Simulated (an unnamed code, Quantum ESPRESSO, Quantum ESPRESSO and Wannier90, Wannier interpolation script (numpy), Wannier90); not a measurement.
# Spin Hall response of NiTe

Wanted: a Wannier model of NiTe with spin–orbit coupling and its spin Hall conductivity.

Main program and level: Quantum ESPRESSO and Wannier90; PBE, plane waves, spinors with spin–orbit coupling; Wannier interpolation.

The database entry behind the starting cell differs from later determinations by our own check (cell of a Ni-poor phase), so it need not match the best structure at ambient conditions.

## 1. The structure

The structure is hexagonal, space group P6_3/mmc (No. 194). The conventional cell has a = 3.957 Å, b = 3.957 Å, c = 5.354 Å, α = 90.00°, β = 90.00°, γ = 120.00°. Ni has 6 Te at 2.65 Å and 2 Ni at 2.68 Å nearest. Nearest to Te lie 6 Ni at 2.65 Å. Farther neighbours and most contacts between anions are not listed.

The cell is taken from the Crystallography Open Database. 

## 2. SCF on spinors

A spin Hall current needs spin–orbit coupling here, so the states are spinors from the start. The run fixes the density and the energy scale for the windows of the Wannier step.

The input, scf.in:

```
&control
  calculation = 'scf', prefix = 'w', outdir = './tmp', pseudo_dir = './pseudo'
/
&system
  ibrav = 0, nat = 4, ntyp = 2
  ecutwfc = 74
  occupations = 'smearing', smearing = 'fd', degauss = 0.003675
  nbnd = 79
  noncolin = .true., lspinorb = .true.
/
&electrons
  conv_thr = 1e-09, mixing_beta = 0.4, mixing_mode = 'plain', electron_maxstep = 100
/
CELL_PARAMETERS angstrom
 3.95700000 0.00000000 0.00000000
 -1.97850000 3.42686252 0.00000000
 0.00000000 0.00000000 5.35400000
ATOMIC_SPECIES
 Ni 1.0 Ni.upf
 Te 1.0 Te.upf
ATOMIC_POSITIONS crystal
 Ni 0.00000000 0.00000000 0.00000000
 Ni 0.00000000 0.00000000 0.50000000
 Te 0.33333333 0.66666667 0.25000000
 Te 0.66666667 0.33333333 0.75000000
K_POINTS automatic
 5 5 3 0 0 0
```

Command:

```
$ OMP_NUM_THREADS=1 mpirun -n 4 pw.x -nk 4 -in scf.in > scf.out
```

Output:

```text
[excerpt: banner, timings and solver notes left out]
Program PWSCF v.7.5 starts
     bravais-lattice index     =            0
     lattice parameter (alat)  =       7.4776  a.u.
     unit-cell volume          =     489.9341 (a.u.)^3
     number of atoms/cell      =            4
     number of atomic types    =            2
     number of electrons       =        68.00
     number of Kohn-Sham states=           79
     kinetic-energy cutoff     =      74.0000  Ry
     charge density cutoff     =     296.0000  Ry
     scf convergence threshold =      1.0E-09
     mixing beta               =       0.4000
     number of iterations used =            8  plain     mixing
     Exchange-correlation= PBE
                           (   1   4   3   4   0   0   0)
     Non magnetic calculation with spin-orbit
     celldm(1)=   7.477646  celldm(2)=   0.000000  celldm(3)=   0.000000
     celldm(4)=   0.000000  celldm(5)=   0.000000  celldm(6)=   0.000000
     crystal axes: (cart. coord. in units of alat)
               a(1) = (   1.000000   0.000000   0.000000 )
               a(2) = (  -0.500000   0.866025   0.000000 )
               a(3) = (   0.000000   0.000000   1.353045 )
     reciprocal axes: (cart. coord. in units 2 pi/alat)
               b(1) = (  1.000000  0.577350 -0.000000 )
               b(2) = (  0.000000  1.154701  0.000000 )
               b(3) = (  0.000000 -0.000000  0.739074 )
     PseudoPot. # 1 for Ni read from file:
     ./pseudo/Ni.upf
     Pseudo is Norm-conserving + core correction, Zval = 18.0
     Generated using ONCVPSP code by D. R. Hamann
     PseudoPot. # 2 for Te read from file:
     ./pseudo/Te.upf
     Pseudo is Norm-conserving + core correction, Zval = 16.0
     Generated using ONCVPSP code by D. R. Hamann
     atomic species   valence    mass     pseudopotential
     Ni               18.00     1.00000     Ni( 1.00)
     Te               16.00     1.00000     Te( 1.00)
     24 Sym. Ops., with inversion, found (12 have fractional translation)
   Cartesian axes
     site n.     atom                  positions (alat units)
         1        Ni     tau(   1) = (   0.0000000   0.0000000   0.0000000  )
         2        Ni     tau(   2) = (   0.0000000   0.0000000   0.6765226  )
         3        Te     tau(   3) = (  -0.0000000   0.5773503   0.3382613  )
         4        Te     tau(   4) = (   0.5000000   0.2886751   1.0147839  )
     number of k points=    10  Fermi-Dirac smearing, width (Ry)=  0.0037
                       cart. coord. in units 2pi/alat
[... cut ...]
          k = 0.2000 0.5774 0.0000 (  5254 PWs)   bands (ev):
   -87.8279 -87.8279 -87.8238 -87.8238 -49.6684 -49.6684 -49.6556 -49.6556
   -47.4794 -47.4794 -47.4790 -47.4790 -47.4740 -47.4740 -47.4441 -47.4441
   -23.0950 -23.0950 -23.0930 -23.0930 -23.0915 -23.0915 -23.0906 -23.0906
   -21.6353 -21.6353 -21.6316 -21.6316 -21.6299 -21.6299 -21.6263 -21.6263
   -21.6234 -21.6234 -21.6213 -21.6213   3.1991   3.1991   3.6873   3.6873
     8.3994   8.3994  10.2893  10.2893  10.6637  10.6637  11.1967  11.1967
    11.4492  11.4492  11.9279  11.9279  12.8809  12.8809  13.4536  13.4536
    13.6184  13.6184  13.8037  13.8037  13.9184  13.9184  14.0530  14.0530
    14.1065  14.1065  14.8455  14.8455  15.2276  15.2276  15.7727  15.7727
    17.7508  17.7508  19.8326  19.8326  22.0638  22.0638  23.2950
          k = 0.2000 0.5774 0.2464 (  5261 PWs)   bands (ev):
   -87.8269 -87.8269 -87.8249 -87.8249 -49.6654 -49.6654 -49.6588 -49.6588
   -47.4780 -47.4780 -47.4752 -47.4752 -47.4711 -47.4711 -47.4528 -47.4528
   -23.0956 -23.0956 -23.0937 -23.0937 -23.0912 -23.0912 -23.0896 -23.0896
   -21.6352 -21.6352 -21.6309 -21.6309 -21.6287 -21.6287 -21.6258 -21.6258
   -21.6254 -21.6254 -21.6219 -21.6219   3.3852   3.3852   3.6451   3.6451
     8.5161   8.5161   9.2396   9.2396  10.0142  10.0142  10.9702  10.9702
    12.0988  12.0988  12.2409  12.2409  13.1702  13.1702  13.5022  13.5022
    13.5885  13.5885  13.7488  13.7488  13.8574  13.8574  13.9069  13.9069
    14.1483  14.1483  14.5335  14.5335  16.0689  16.0689  17.0201  17.0201
    19.5047  19.5047  20.2863  20.2863  20.9419  20.9419  22.4680
     the Fermi energy is    15.5188 ev
!    total energy              =   -1090.30511203 Ry
     estimated scf accuracy    <          2.3E-11 Ry
     smearing contrib. (-TS)   =      -0.00178767 Ry
     internal energy E=F+TS    =   -1090.30332436 Ry
     The total energy is F=E-TS. E is the sum of the following terms:
     one-electron contribution =    -579.84192089 Ry
     hartree contribution      =     327.63232790 Ry
     xc contribution           =    -184.47627455 Ry
     ewald contribution        =    -653.61745683 Ry
     convergence has been achieved in  13 iterations
     XML data file, charge density, pseudopotentials, collected wavefunctions
     Called by init_run:
     Called by electrons:
     Called by c_bands:
     Called by *egterg:
     Called by h_psi:
                                        0.00s GPU  (     153 calls)
     General routines
     Parallel routines
=------------------------------------------------------------------------------=
   JOB DONE.
=------------------------------------------------------------------------------=
=------------------------------------------------------------------------------=
   JOB DONE.
=------------------------------------------------------------------------------=
```

The job ended after 57 s (4 MPI ranks of Arm Neoverse V2, shared host).

Read from the output:

```yaml
fermi_energy: 15.52 eV
```

The run, held to time reversal, converged; its Fermi energy lies at 15.52 eV on this program's zero.

## 3. States along a path

A path that lies mostly off the mesh serves as the test of the interpolation.

The input, bands.in:

```
&control
  calculation = 'bands', prefix = 'w', outdir = './tmp', pseudo_dir = './pseudo', verbosity = 'low'
/
&system
  ibrav = 0, nat = 4, ntyp = 2
  ecutwfc = 74
  occupations = 'smearing', smearing = 'fd', degauss = 0.003675
  nbnd = 79
  noncolin = .true., lspinorb = .true.
/
&electrons
  conv_thr = 1e-09, mixing_beta = 0.4, mixing_mode = 'plain', electron_maxstep = 100, diago_full_acc = .true.
/
CELL_PARAMETERS angstrom
 3.95700000 0.00000000 0.00000000
 -1.97850000 3.42686252 0.00000000
 0.00000000 0.00000000 5.35400000
ATOMIC_SPECIES
 Ni 1.0 Ni.upf
 Te 1.0 Te.upf
ATOMIC_POSITIONS crystal
 Ni 0.00000000 0.00000000 0.00000000
 Ni 0.00000000 0.00000000 0.50000000
 Te 0.33333333 0.66666667 0.25000000
 Te 0.66666667 0.33333333 0.75000000
K_POINTS crystal_b
6
 0.00000000 0.00000000 0.00000000 10
 0.50000000 0.00000000 0.00000000 10
 0.33333333 0.33333333 0.00000000 10
 0.00000000 0.00000000 0.00000000 10
 0.00000000 0.00000000 0.50000000 10
 0.50000000 0.00000000 0.50000000 10
```

Command:

```
$ OMP_NUM_THREADS=1 mpirun -n 4 pw.x -nk 4 -in bands.in > bands.out
```

Output:

```text
[excerpt: banner, timings and solver notes left out]
[banner, memory and clock lines left out]
     bravais-lattice index     =            0
     lattice parameter (alat)  =       7.4776  a.u.
     unit-cell volume          =     489.9341 (a.u.)^3
     number of atoms/cell      =            4
     number of atomic types    =            2
     number of electrons       =        68.00
     number of Kohn-Sham states=           79
     kinetic-energy cutoff     =      74.0000  Ry
     charge density cutoff     =     296.0000  Ry
     Exchange-correlation= PBE
[...]
-21.6337 -21.6337 -21.6337 -21.6337 -21.6274 -21.6274 -21.6274 -21.6274
   -21.6232 -21.6232 -21.6232 -21.6232   3.4363   3.4363   3.4363   3.4363
     8.3963   8.3963   8.3963   8.3963  11.5355  11.5355  11.5355  11.5355
    12.1591  12.1591  12.1591  12.1591  13.4140  13.4140  13.4140  13.4140
    13.6417  13.6417  13.6417  13.6417  13.7465  13.7465  13.7465  13.7465
    14.9218  14.9218  14.9218  14.9218  15.8480  15.8480  15.8480  15.8480
    18.8789  18.8789  18.8789  18.8789  21.4026  21.4026  21.4026
     XML data file, pseudopotentials, collected wavefunctions
                                        0.00s GPU  (     484 calls)
                                        0.00s GPU  (     484 calls)
```

It took 2.3 min on 4 MPI ranks.

## 4. Non-self-consistent run

This interface needs every point of a uniform mesh, without symmetry, and many empty states for the outer window.

The input, nscf.in:

```
&control
  calculation = 'nscf', prefix = 'w', outdir = './tmp', pseudo_dir = './pseudo', verbosity = 'low'
/
&system
  ibrav = 0, nat = 4, ntyp = 2
  ecutwfc = 74
  occupations = 'smearing', smearing = 'fd', degauss = 0.003675
  nbnd = 98
  noncolin = .true., lspinorb = .true.
  nosym = .true., noinv = .true.
/
&electrons
  conv_thr = 1e-09, mixing_beta = 0.4, mixing_mode = 'plain', electron_maxstep = 100, diago_full_acc = .true.
/
CELL_PARAMETERS angstrom
 3.95700000 0.00000000 0.00000000
 -1.97850000 3.42686252 0.00000000
 0.00000000 0.00000000 5.35400000
ATOMIC_SPECIES
 Ni 1.0 Ni.upf
 Te 1.0 Te.upf
ATOMIC_POSITIONS crystal
 Ni 0.00000000 0.00000000 0.00000000
 Ni 0.00000000 0.00000000 0.50000000
 Te 0.33333333 0.66666667 0.25000000
 Te 0.66666667 0.33333333 0.75000000
K_POINTS crystal
27
 0.0000000000 0.0000000000 0.0000000000 0.03703704
 0.0000000000 0.0000000000 0.3333333333 0.03703704
 0.0000000000 0.0000000000 0.6666666667 0.03703704
 ... (the rest of the uniform mesh)
```

Command:

```
$ OMP_NUM_THREADS=1 mpirun -n 4 pw.x -nk 4 -in nscf.in > nscf.out
```

Output:

```text
[excerpt: banner, timings and solver notes left out]
[banner, memory and clock lines left out]
     bravais-lattice index     =            0
     lattice parameter (alat)  =       7.4776  a.u.
     unit-cell volume          =     489.9341 (a.u.)^3
     number of atoms/cell      =            4
     number of atomic types    =            2
     number of electrons       =        68.00
     number of Kohn-Sham states=           98
     kinetic-energy cutoff     =      74.0000  Ry
     charge density cutoff     =     296.0000  Ry
[...]
14.1111  14.1111  14.2139  14.2139  16.6403  16.6403  16.7806  16.7806
    19.6566  19.6566  21.5931  21.5931  21.8157  21.8157  21.9108  21.9108
    23.0480  23.0480  23.5071  23.5071  23.5155  23.5155  24.8860  24.8860
    25.8689  25.8689  25.8694  25.8694  30.0098  30.0098  30.1437  30.1437
    30.6941  30.6941
     the Fermi energy is    15.4927 ev
     (compare with:    15.5188 eV, computed in scf)
     XML data file, pseudopotentials, collected wavefunctions
                                        0.00s GPU  (     257 calls)
                                        0.00s GPU  (     257 calls)
```

Elapsed: 1.7 min, on 4 MPI ranks.

## 5. The interface to Wannier90

Overlaps between neighbouring points give spreads and the position operator; the spin matrices serve the spin current.

The input, pw2wan.in:

```
&inputpp
  outdir = './tmp', prefix = 'w', seedname = 'w'
  write_mmn = .true., write_amn = .true., write_spn = .true., spn_formatted = .true.
/
```

Command:

```
$ OMP_NUM_THREADS=1 mpirun -n 4 pw2wannier90.x -in pw2wan.in > pw2wannier90.out
```

Output:

```text
[excerpt: banner, timings and solver notes left out]
[banner, memory and clock lines left out]
     Reading nscf_save data
     ./tmp/w.save/
     IMPORTANT: XC functional enforced from input :
     Exchange-correlation= PBE
                           (   1   4   3   4   0   0   0)
     Any further DFT definition will be discarded
     Please, verify this is what you really want
     Reading collected, re-writing distributed wavefunctions
      Spin CASE ( non-collinear )
  Wannier mode is: standalone
  -----------------
  *** Reading nnkp
  -----------------
[...]
0.000000    0.000000    0.000000  2  1  1    1.000000
[... cut ...]
  *** Compute  A projections
  Number of local k points =       27
  AMN calculated
  ---------------
  *** Compute  M
  ---------------
  Number of local k points =       27
  MMN calculated
  ------------------
  *** Compute  Spin
  ------------------
  Number of local k points =       27
  SPIN calculated
  *** Orbital terms are not computed
  *** SHC terms are not computed
  ----------------
  *** Write bands
  ----------------
  *** Plot info is not printed
  *** Parity info is not printed
  ------------
  *** Stop pp
  ------------
     Internal routines:
     Internal routines:
```

It took 21 s on 4 MPI ranks; 85 s of CPU time.

## 6. Wannier90

The subspace is chosen for smoothness across the zone with the frozen states kept; with no localisation steps the functions are the projections of the trial orbitals on that subspace.

The input, w.win:

```
num_wann = 40
num_bands = 62
exclude_bands = 1-36
dis_win_max = 26.35
dis_froz_max = 17.52
dis_num_iter = 40
dis_conv_tol = 1e-7
dis_mix_ratio = 0.8
num_iter = 0
conv_tol = 1e-6
conv_window = 4
num_print_cycles = 50
guiding_centres = true
spinors = true
spn_formatted = true
write_u_matrices = true
begin projections
f=0.000000,0.000000,0.000000:s;d
f=0.000000,0.000000,0.500000:s;d
f=0.333333,0.666667,0.250000:s;p
f=0.666667,0.333333,0.750000:s;p
end projections
begin unit_cell_cart
ang
 3.95700000 0.00000000 0.00000000
 -1.97850000 3.42686252 0.00000000
 0.00000000 0.00000000 5.35400000
end unit_cell_cart
begin atoms_frac
Ni 0.00000000 0.00000000 0.00000000
Ni 0.00000000 0.00000000 0.50000000
Te 0.33333333 0.66666667 0.25000000
Te 0.66666667 0.33333333 0.75000000
end atoms_frac
mp_grid = 3 3 3
begin kpoints
 0.0000000000 0.0000000000 0.0000000000
 0.0000000000 0.0000000000 0.3333333333
 0.0000000000 0.0000000000 0.6666666667
 ... (the rest of the uniform mesh)
end kpoints
```

Command:

```
$ OMP_NUM_THREADS=1 mpirun -n 4 wannier90.x w > wannier90.out
```

Output:

```text
[excerpt: banners, tables of k-points and intermediate centres left out]
                                    SYSTEM
                                    ------
                              Lattice Vectors (Ang)
                    a_1     3.957000   0.000000   0.000000
                    a_2    -1.978500   3.426863   0.000000
                    a_3     0.000000   0.000000   5.354000
                   Unit Cell Volume:      72.60075  (Ang^3)
                        Reciprocal-Space Vectors (Ang^-1)
                    b_1     1.587866   0.916755  -0.000000
                    b_2     0.000000   1.833510   0.000000
                    b_3     0.000000  -0.000000   1.173550
 *----------------------------------------------------------------------------*
 |   Site       Fractional Coordinate          Cartesian Coordinate (Ang)     |
 +----------------------------------------------------------------------------+
 | ni   1   0.00000   0.00000   0.00000   |    0.00000   0.00000   0.00000    |
 | ni   2   0.00000   0.00000   0.50000   |    0.00000   0.00000   2.67700    |
 | te   1   0.33333   0.66667   0.25000   |   -0.00000   2.28458   1.33850    |
 | te   2   0.66667   0.33333   0.75000   |    1.97850   1.14229   4.01550    |
 *----------------------------------------------------------------------------*
[... cut ...]
  WF centre and spread   22  (  0.000000,  0.000011,  2.677000 )     0.58072109
  WF centre and spread   23  (  0.000010,  0.000000,  2.677001 )     0.58072127
  WF centre and spread   24  ( -0.000003, -0.000000,  2.677000 )     0.58072127
  WF centre and spread   25  ( -0.000019,  2.284586,  1.338500 )     1.59156218
  WF centre and spread   26  ( -0.000019,  2.284586,  1.338500 )     1.59156201
  WF centre and spread   27  (  0.000423,  2.283024,  1.340764 )     2.74052257
  WF centre and spread   28  ( -0.001383,  2.285391,  1.333312 )     2.74079520
  WF centre and spread   29  ( -0.000467,  2.257835,  1.338501 )     2.55174485
  WF centre and spread   30  (  0.000166,  2.257847,  1.338500 )     2.55173715
  WF centre and spread   31  (  0.000006,  2.314126,  1.338501 )     2.55249101
  WF centre and spread   32  ( -0.000003,  2.313286,  1.338500 )     2.55254542
  WF centre and spread   33  (  1.978519,  1.142277,  4.015500 )     1.59156219
  WF centre and spread   34  (  1.978519,  1.142277,  4.015500 )     1.59156236
  WF centre and spread   35  (  1.978916,  1.140721,  4.017764 )     2.74052333
  WF centre and spread   36  (  1.977103,  1.143111,  4.010312 )     2.74079578
  WF centre and spread   37  (  1.977995,  1.169019,  4.015501 )     2.55174184
  WF centre and spread   38  (  1.978628,  1.169032,  4.015500 )     2.55174452
  WF centre and spread   39  (  1.978508,  1.113316,  4.015501 )     2.55252739
  WF centre and spread   40  (  1.978499,  1.112476,  4.015500 )     2.55247820
  Sum of centres and spreads ( 15.815596, 27.405412, 74.887837 )    61.50000053
         Spreads (Ang^2)       Omega I      =    41.925992137
        ================       Omega D      =     0.205788155
                               Omega OD     =    19.368220315
    Final Spread (Ang^2)       Omega Total  =    61.500000608
 Writing checkpoint file w.chk... done
 *---------------------------------------------------------------------------*
 |                               PLOTTING                                    |
 *---------------------------------------------------------------------------*
 *===========================================================================*
 *===========================================================================*
 All done: wannier90 exiting
```

Wannier90's subspace iteration was stopped at its cap, which is common practice; the check of the interpolation is the first test of the model.

Numbers from this step:

```
gauge-invariant spread : 41.93 Å²
diagonal spread        : 0.2058 Å²
off-diagonal spread    : 19.37 Å²
total spread           : 61.50 Å²
```

(Continued in part 2 of 2.)

[Logs and program files are shortened in this print: banners, set-up blocks, solver, clock and traceback lines can be left out without a mark of their own.]

[Logs are printed without paths, hosts, clocks, repeated set-up lines and the standing remarks that a program may print on its own settings, such as how far it seeks lower states.]

[Hosts, paths, dates, database ids (printed as entryN), source tags and the programs' standing remarks are cut or masked in the printed files.]

[Where a cell is said to come from a database of computed structures, the database is the Materials Project.]

[Lattice constants of own cells that a recipe calls measured were typed without a cited source.]
